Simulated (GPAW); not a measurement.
Two runs on CdBr2 (R-3m).

The database entry behind the starting cell has ideal inner coordinates that were not refined, so it need not match the best structure at ambient conditions.

It takes space group R-3m (No. 166, trigonal). Conventional cell: a = 3.950 Å, b = 3.950 Å, c = 18.670 Å, α = 90.00°, β = 90.00°, γ = 120.00°. Nearest to Cd lie 6 Br at 2.76 Å. Nearest to Br lie 3 Cd at 2.76 Å. Farther neighbours and most contacts between anions are not listed.

```
Cd Br
1.0
     1.97500    1.14027    6.22333
    -1.97500    1.14027    6.22333
     0.00000   -2.28053    6.22333
Cd Br
1 2
Direct
  0.00000 0.00000 0.00000
  0.25000 0.25000 0.25000
  0.75000 0.75000 0.75000
```

The cell and positions come from the Crystallography Open Database and are kept as given unless a step says otherwise.

The first (GPAW, G0W0 on LDA, PAW, 4×4×4 mesh, 88 bands, screening to 60 eV, Godby-Needs plasmon pole) moved the gap on the mesh from 2.58 eV to 4.31 eV.

**Question.** What gap does the second give (GPAW, one-shot Hartree-Fock on LDA, PAW, 4×4×4 mesh, static)?

10.26 eV, that is +5.95 eV from the first. Without screening, exchange opens the gap far too much.

Measured cost of this study's runs, whether or not they are used above (GPAW, CdBr2, 3 atoms, cutoff 450 eV), all on 4 MPI ranks of Arm Neoverse V1, shared host:

| run | level | k-mesh | bands | screening cutoff | frequencies | wall time |
| --- | --- | --- | --- | --- | --- | --- |
| SCF | LDA | 8×8×8 | – | – | – | 30 s |
| states at fixed density | LDA | 4×4×4 | 200 | – | – | 42 s |
| G0W0 | LDA | 4×4×4 | 88 | 60 eV | plasmon pole | 2 min |
| hybrid levels | Hartree-Fock on LDA | 4×4×4 | – | – | – | 5.2 s |

Each time is that of one step. Some steps read the files of earlier runs, which need not all be listed here.

[Paths, hosts, dates, memory and timing lines, banners, echoed tables and standing remarks are left out of the program output.]

[Logs are printed without paths, hosts, clocks, repeated set-up lines and the standing remarks that a program may print on its own settings, such as how far it seeks lower states.]

[Runs of the session that timed out or met a known fault of the program may be left out.]

[Hosts, paths, dates, database ids (printed as entryN), source tags and the programs' standing remarks are cut or masked in the printed files.]
